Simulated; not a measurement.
Computed results, one entry a study.

### λ, α²F and ρ(T) of TePt (R-3m)

The structure is trigonal, space group R-3m (No. 166). The conventional cell has a = 3.961 Å, b = 3.961 Å, c = 19.883 Å, α = 90.00°, β = 90.00°, γ = 120.00°. Te has 3 Pt at 2.60 Å nearest. Nearest to Pt lie 3 Te at 2.60 Å and 3 Pt at 2.71 Å. Farther neighbours and most contacts between anions are not listed.

```yaml
method: DFT PBEsol, scalar-relativistic, plane waves, PAW
program: unnamed code
settings_of_one_run: cutoff 420 eV, 6×6×6 k-mesh, Methfessel-Paxton occupations, smearing width 0.2 eV, 12×12×12 scattering mesh, 3×3×3 q-mesh
cost: 6 runs, 26 min in all on 8 threads of Arm Neoverse V2, shared host (the runs of this entry)
notes: The program’s warnings: eigensolver not converged and phonon interpolation lacks quadrupole term. The resistivity is not converged: the component that moves most changes by 18 % between the two finest meshes at 300 K. No spin–orbit coupling, which matters for Pt. In the run quoted no mode is imaginary at the wavevectors of the 3×3×3 mesh; wavevectors off that mesh are interpolated. Only scattering by harmonic phonons counts; impurities, grain boundaries and thermal expansion are left out.
run: PBEsol, q 3×3×3, k 6×6×6, scattering 12×12×12
coupling_constant_lambda: 0.440
log_mean_phonon_energy_omega_log: 9.31 meV
states_at_the_fermi_level: 0.931 states/eV/spin/cell
resistivity_at_300_k: 10.5, 10.5, 19.3 μΩ cm (xx, yy, zz)
drude_plasma_energy: 6.71, 6.71, 5.27 eV (xx, yy, zz)
resistivity_times_mean_free_path: 9.80, 9.80, 14.9 × 10⁻¹⁶ Ω m² (xx, yy, zz)
hall_coefficient_at_300_k: 15, 15, 19 (field along x, y, z) × 10⁻¹¹ m³/C
change_between_its_two_finest_scattering_meshes: λ 5 %, resistivity at 300 K 18 %
time_of_that_run: 21 min
```

On the last rung that gave a resistivity at the base settings (q 3×3×3, k 6×6×6, scattering 12×12×12), TePt (R-3m) has λ = 0.44 and a phonon-limited resistivity of 13.4 μΩ cm at 300 K. The Sommerfeld coefficient follows from γ = (π²/3) k_B² N(E_F)(1 + λ) with both spins counted, 3.16 with the factor and 2.20 without (mJ/(mol K²), run with q 3×3×3, k 6×6×6, scattering 12×12×12).

[Logs are printed without paths, hosts, clocks, repeated set-up lines and the standing remarks that a program may print on its own settings, such as how far it seeks lower states.]

[Hosts, paths, dates, database ids (printed as entryN), source tags and the programs' standing remarks are cut or masked in the printed files.]
